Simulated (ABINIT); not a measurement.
## A GW chain in ABINIT: MgF2 (Sellaite)

Wanted: ground state, empty states, screening and self-energy for MgF2 (Sellaite).

Method: PBE and many-body steps on it, plane waves, in ABINIT 10.8.3.

This is a report of a sequence of runs, with most program output left out.

## 1. Set-up

It takes space group P4_2/mnm (No. 136, tetragonal). The conventional cell has a = 4.625 Å, b = 4.625 Å, c = 3.052 Å, α = 90.00°, β = 90.00°, γ = 90.00°. Mg has 6 F at 1.98 to 2.00 Å nearest. F has 3 Mg at 1.98 to 2.00 Å nearest. Farther neighbours and most contacts between anions are not listed.

The cell and positions come from the Crystallography Open Database and are kept as given unless a step says otherwise.

## 2. Ground state

This step: ABINIT 10.8.3; DFT, PBE, plane waves, norm-conserving pseudopotentials.

The ground-state density comes first.

The input, run.abi:

```
acell 3*1.0 Angstrom
rprim 
  4.625000000000 0.000000000000 0.000000000000
  0.000000000000 4.625000000000 0.000000000000
  0.000000000000 0.000000000000 3.052000000000
ntypat 2
znucl 12 9
natom 6
typat 1 1 2 2 2 2
xred 
  0.000000000000 0.000000000000 0.000000000000
  0.500000000000 0.500000000000 0.500000000000
  0.303000000000 0.303000000000 0.000000000000
  0.197000000000 0.803000000000 0.500000000000
  0.697000000000 0.697000000000 0.000000000000
  0.803000000000 0.197000000000 0.500000000000
pp_dirpath "pseudos"
pseudos "Mg.upf, F.upf"
ecut 38
ngkpt 4 4 6
nshiftk 1
shiftk 0 0 0
kptopt 1
chksymbreak 0
nband 31
occopt 1
tolvrs 1e-10
nstep 60
prtwf 0
optforces 0
optstress 0
indata_prefix "in"
outdata_prefix "out"
tmpdata_prefix "tmp"
```

On the command line:

```bash
$ OMP_NUM_THREADS=1 mpirun -n 4 abinit run.abi > log
```

It took 31 s on 4 MPI ranks of AMD EPYC 9R45, shared host; peak memory 0.39 GiB; 2 min of CPU time.

This step gave:

```yaml
total_energy: -5927.9406 eV
gap: 7.152 eV
k_of_the_valence_top: 0, 0, 0
k_of_the_conduction_bottom: 0, 0, 0
least_direct_gap: 7.152 eV
```

The gap is direct, at Γ.

## 3. Bands along the symmetry lines

Levels along a band path, at the cheap level, show where the edges lie and whether the meshes to come will hold them.

The input, run.abi:

```
acell 3*1.0 Angstrom
rprim 
  4.625000000000 0.000000000000 0.000000000000
  0.000000000000 4.625000000000 0.000000000000
  0.000000000000 0.000000000000 3.052000000000
ntypat 2
znucl 12 9
natom 6
typat 1 1 2 2 2 2
xred 
  0.000000000000 0.000000000000 0.000000000000
  0.500000000000 0.500000000000 0.500000000000
  0.303000000000 0.303000000000 0.000000000000
  0.197000000000 0.803000000000 0.500000000000
  0.697000000000 0.697000000000 0.000000000000
  0.803000000000 0.197000000000 0.500000000000
pp_dirpath "pseudos"
pseudos "Mg.upf, F.upf"
ecut 38
iscf -2
irdden 1
kptopt 0
nkpt 75
kpt 
  0.00000000 0.00000000 0.00000000
  0.00000000 0.06250000 0.00000000
  0.00000000 0.12500000 0.00000000
  0.00000000 0.18750000 0.00000000
  0.00000000 0.25000000 0.00000000
  0.00000000 0.31250000 0.00000000
  0.00000000 0.37500000 0.00000000
  0.00000000 0.43750000 0.00000000
  0.00000000 0.50000000 0.00000000
  0.06250000 0.50000000 0.00000000
  0.12500000 0.50000000 0.00000000
  0.18750000 0.50000000 0.00000000
  0.25000000 0.50000000 0.00000000
  0.31250000 0.50000000 0.00000000
  0.37500000 0.50000000 0.00000000
  0.43750000 0.50000000 0.00000000
  0.50000000 0.50000000 0.00000000
  0.43750000 0.43750000 0.00000000
  0.37500000 0.37500000 0.00000000
  0.31250000 0.31250000 0.00000000
  0.25000000 0.25000000 0.00000000
  0.18750000 0.18750000 0.00000000
  0.12500000 0.12500000 0.00000000
  0.06250000 0.06250000 0.00000000
  0.00000000 0.00000000 0.00000000
  0.00000000 0.00000000 0.06250000
  0.00000000 0.00000000 0.12500000
  0.00000000 0.00000000 0.18750000
  0.00000000 0.00000000 0.25000000
  0.00000000 0.00000000 0.31250000
  0.00000000 0.00000000 0.37500000
  0.00000000 0.00000000 0.43750000
  0.00000000 0.00000000 0.50000000
  0.00000000 0.06250000 0.50000000
  0.00000000 0.12500000 0.50000000
  0.00000000 0.18750000 0.50000000
  0.00000000 0.25000000 0.50000000
  0.00000000 0.31250000 0.50000000
  0.00000000 0.37500000 0.50000000
  0.00000000 0.43750000 0.50000000
  0.00000000 0.50000000 0.50000000
  0.06250000 0.50000000 0.50000000
  0.12500000 0.50000000 0.50000000
  0.18750000 0.50000000 0.50000000
  0.25000000 0.50000000 0.50000000
  0.31250000 0.50000000 0.50000000
  0.37500000 0.50000000 0.50000000
  0.43750000 0.50000000 0.50000000
  0.50000000 0.50000000 0.50000000
  0.43750000 0.43750000 0.50000000
  0.37500000 0.37500000 0.50000000
  0.31250000 0.31250000 0.50000000
  0.25000000 0.25000000 0.50000000
  0.18750000 0.18750000 0.50000000
  0.12500000 0.12500000 0.50000000
  0.06250000 0.06250000 0.50000000
  0.00000000 0.00000000 0.50000000
  0.00000000 0.50000000 0.00000000
  0.00000000 0.50000000 0.06250000
  0.00000000 0.50000000 0.12500000
  0.00000000 0.50000000 0.18750000
  0.00000000 0.50000000 0.25000000
  0.00000000 0.50000000 0.31250000
  0.00000000 0.50000000 0.37500000
  0.00000000 0.50000000 0.43750000
  0.00000000 0.50000000 0.50000000
  0.50000000 0.50000000 0.00000000
  0.50000000 0.50000000 0.06250000
  0.50000000 0.50000000 0.12500000
  0.50000000 0.50000000 0.18750000
  0.50000000 0.50000000 0.25000000
  0.50000000 0.50000000 0.31250000
  0.50000000 0.50000000 0.37500000
  0.50000000 0.50000000 0.43750000
  0.50000000 0.50000000 0.50000000
istwfk *1
nband 31
nbdbuf 2
tolwfr 1e-08
nstep 40
prtwf 0
prtvol 0
indata_prefix "in"
outdata_prefix "out"
tmpdata_prefix "tmp"
```

Run time: 43 s. Hardware: 4 MPI ranks; peak memory 0.47 GiB.

Numbers from this step:

| Quantity | Value |
| --- | --- |
| gap | 7.152 eV |
| k of the valence top | 0, 0, 0 |
| k of the conduction bottom | 0, 0, 0 |
| least direct gap | 7.152 eV |

The gap is 7.152 eV, as in the run before at this level.

The electronic bands at the labelled points (eV, zero at the top of the highest filled band):

```tsv
point	band 21	band 22	band 23	band 24	band 25	band 26	band 27	band 28
Γ	-0.74	-0.33	-0.33	0.00	7.15	12.31	12.31	13.82
halfway	-0.82	-0.81	-0.37	-0.14	7.89	11.31	12.70	13.96
X	-0.98	-0.98	-0.38	-0.38	9.55	9.55	13.56	13.56
halfway	-1.07	-1.07	-0.51	-0.51	10.04	10.04	12.75	12.75
M	-0.95	-0.95	-0.77	-0.77	11.25	11.25	11.34	11.34
halfway	-1.06	-0.89	-0.49	-0.27	8.53	11.69	11.76	13.78
Γ	-0.74	-0.33	-0.33	0.00	7.15	12.31	12.31	13.82
halfway	-1.61	-0.52	-0.52	-0.30	8.78	13.54	13.54	14.10
Z	-1.14	-1.14	-0.85	-0.85	11.88	11.88	15.02	15.02
halfway	-0.94	-0.94	-0.76	-0.76	12.17	12.17	14.51	14.51
R	-0.73	-0.73	-0.66	-0.66	12.79	12.79	13.49	13.49
halfway	-0.71	-0.71	-0.57	-0.57	12.95	12.95	13.52	13.52
A	-0.60	-0.60	-0.48	-0.48	13.36	13.36	13.38	13.38
halfway	-0.87	-0.76	-0.70	-0.69	12.36	12.45	14.29	14.54
Z	-1.14	-1.14	-0.85	-0.85	11.88	11.88	15.02	15.02
jump to X	-0.98	-0.98	-0.38	-0.38	9.55	9.55	13.56	13.56
halfway	-0.92	-0.92	-0.47	-0.47	10.71	10.71	14.62	14.62
R	-0.73	-0.73	-0.66	-0.66	12.79	12.79	13.49	13.49
jump to M	-0.95	-0.95	-0.77	-0.77	11.25	11.25	11.34	11.34
halfway	-0.69	-0.69	-0.63	-0.63	12.15	12.15	12.21	12.21
A	-0.60	-0.60	-0.48	-0.48	13.36	13.36	13.38	13.38
```

## 4. Empty states on the mesh, 4×4×4 mesh, 73 bands

The sums over transitions need many empty states on a uniform mesh; this step solves for them.

The input, run.abi:

```
acell 3*1.0 Angstrom
rprim 
  4.625000000000 0.000000000000 0.000000000000
  0.000000000000 4.625000000000 0.000000000000
  0.000000000000 0.000000000000 3.052000000000
ntypat 2
znucl 12 9
natom 6
typat 1 1 2 2 2 2
xred 
  0.000000000000 0.000000000000 0.000000000000
  0.500000000000 0.500000000000 0.500000000000
  0.303000000000 0.303000000000 0.000000000000
  0.197000000000 0.803000000000 0.500000000000
  0.697000000000 0.697000000000 0.000000000000
  0.803000000000 0.197000000000 0.500000000000
pp_dirpath "pseudos"
pseudos "Mg.upf, F.upf"
ecut 38
ngkpt 4 4 4
nshiftk 1
shiftk 0 0 0
kptopt 1
chksymbreak 0
iscf -2
irdden 1
istwfk *1
nband 73
nbdbuf 6
tolwfr 1e-09
nstep 60
prtvol 0
indata_prefix "in"
outdata_prefix "out"
tmpdata_prefix "tmp"
```

Wall time 30 s (4 MPI ranks); peak memory 0.41 GiB; 2 min of CPU time.

Numbers from this step:

```
gap                                                           : 7.152 eV
k of the valence top                                          : 0, 0, 0
k of the conduction bottom                                    : 0, 0, 0
least direct gap                                              : 7.152 eV
k points computed                                             : 18
lowest point of the top converged band, above the valence top : 41.81 eV
```

On this mesh the gap is 7.152 eV.

## 5. Screening, 4×4×4 mesh, 67 bands, screening to 106.1 eV

The RPA dielectric matrix is built and inverted for each q.

This step: RPA screening on PBE, plane waves, norm-conserving pseudopotentials.

run.abi: that of step 4 with these lines changed.

```diff
@@ -24,10 +24,11 @@
 chksymbreak 0
-iscf -2
-irdden 1
 istwfk *1
-nband 73
-nbdbuf 6
-tolwfr 1e-09
-nstep 60
-prtvol 0
+occopt 1
+irdwfk 1
+optdriver 3
+nband 67
+ecuteps 3.9
+inclvkb 2
+awtr 1
+symchi 1
 indata_prefix "in"
```

Run time: 3 min. Hardware: 4 MPI ranks; peak memory 1.5 GiB; 12 min of CPU time.

This step gave:

| Property | Result |
| --- | --- |
| ε∞ with local fields, on this mesh, along the program's q direction | 1.925 |
| the same without local fields | 2.000 |
| plasma frequency | 31.84 eV |
| plane waves in the screening matrix | 161 |

Local fields lower ε∞ by 4 %. On a Γ-centred mesh this coarse the value itself is usually too large, while a short band sum pulls it down.

## 6. Self-energy, 4×4×4 mesh, 67 bands, screening to 106.1 eV

The self-energy is evaluated for the states that the input lists, and the levels follow from it, in one-shot runs by the linearised quasiparticle equation.

This step: G0W0 on PBE, plane waves, norm-conserving pseudopotentials.

run.abi: that of step 5 with these lines changed.

```diff
@@ -27,8 +27,15 @@
 irdwfk 1
-optdriver 3
+optdriver 4
 nband 67
+gwcalctyp 0
+ecutsigx 38
+symsigma 1
+nkptgw 1
+kptgw 
+  0.0000000000 0.0000000000 0.0000000000
+bdgw 
+  22 27
 ecuteps 3.9
-inclvkb 2
-awtr 1
-symchi 1
+irdscr 1
+ppmodel 1
 indata_prefix "in"
```

It took 6.3 s on 4 MPI ranks; peak memory 1.2 GiB; 24 s of CPU time.

Numbers from this step:

| Item | Value |
| --- | --- |
| G0W0 gap on the points computed | 11.27 eV |
| starting gap on the mesh | 7.152 eV |
| k of the valence top | 0, 0, 0 |
| k of the conduction bottom | 0, 0, 0 |
| Z at the valence top | 0.835 |
| Z at the conduction bottom | 0.902 |
| least direct G0W0 gap on the computed points | 11.27 eV |

The gap on the mesh goes from 7.15 eV to 11.27 eV, a correction of +4.12 eV.

Limits: finite bands, cutoff and mesh; coarse k mesh. v1 is the top filled band, c1 the lowest empty one. Levels before and after the correction, in eV, zero at the valence-band top of each column:

```tsv
	conduction bottom	valence top
Kohn-Sham	7.15	0.00
G0W0	11.27	0.00
```

```tsv
	level	energy (eV)
Kohn-Sham	Γ v3-v2	-0.327
Kohn-Sham	Γ v1	0.000
Kohn-Sham	Γ c1	7.152
Kohn-Sham	Γ c2-c3	12.305
G0W0	Γ v3-v2	-0.312
G0W0	Γ v1	0.000
G0W0	Γ c1	11.273
G0W0	Γ c2-c3	16.850
```

## 7. Where the time went

Times are wall times on 4 MPI ranks of AMD EPYC 9R45, shared host, good to a factor of about two.

```tsv
step	time	share	memory (GiB)
ground state	31 s	11 %	0.39
bands along the symmetry lines	43 s	15 %	0.47
empty states on the mesh	30 s	11 %	0.41
screening	3 min	62 %	1.5
self-energy	6.3 s	2 %	1.2
```

## 8. Summary of results

```
PBE gap              : 7.15 eV, direct
G0W0 gap on the mesh : 11.27 eV
GW settings          : 4×4×4 mesh, 67 bands, screening to 106.1 eV, Godby-Needs plasmon pole
known limits         : not at the basis limit; coarse k mesh
```

G0W0 moves the gap on the mesh from 7.15 eV to 11.27 eV (+4.12 eV), with Z of 0.83 and 0.90 at the edges. Local fields lower the RPA ε∞ on this mesh from 2.00 to 1.93; a Γ-centred mesh this coarse tends to raise both, most where the direct gap is narrow, while a short band sum lowers them. Only 1 of the mesh's irreducible points was corrected, so a valley elsewhere could overtake. The dearest step here is «screening». Bands and cutoff are finite, so the gap is not at the basis limit. The miss can reach some tenths of an eV and take either sign; the mesh is an error of its own. In the G0W0 run levels were corrected at 1 k point alone, so a gap called «on the mesh» is the least over those, and an edge elsewhere would be missed. The 4×4×4 mesh is coarse for this cell, which bears on the long-range parts of exchange and screening.

[Paths, hosts, dates, memory and timing lines, banners, echoed tables and standing remarks are left out of the program output.]

[Logs are printed without paths, hosts, clocks, repeated set-up lines and the standing remarks that a program may print on its own settings, such as how far it seeks lower states.]

[Runs of the session that timed out or met a known fault of the program may be left out.]

[Hosts, paths, dates, database ids (printed as entryN), source tags and the programs' standing remarks are cut or masked in the printed files.]

[G0W0 gaps are taken among the corrected bands and points alone; a level outside them can change the order at an edge.]

[Where the unnamed code stands beside ABINIT at settings called matched, ABINIT's density can come from a denser mesh and the files from another edition; pairs whose starting gaps differed by over 0.03 eV were left out, so agreement reads better than it is.]
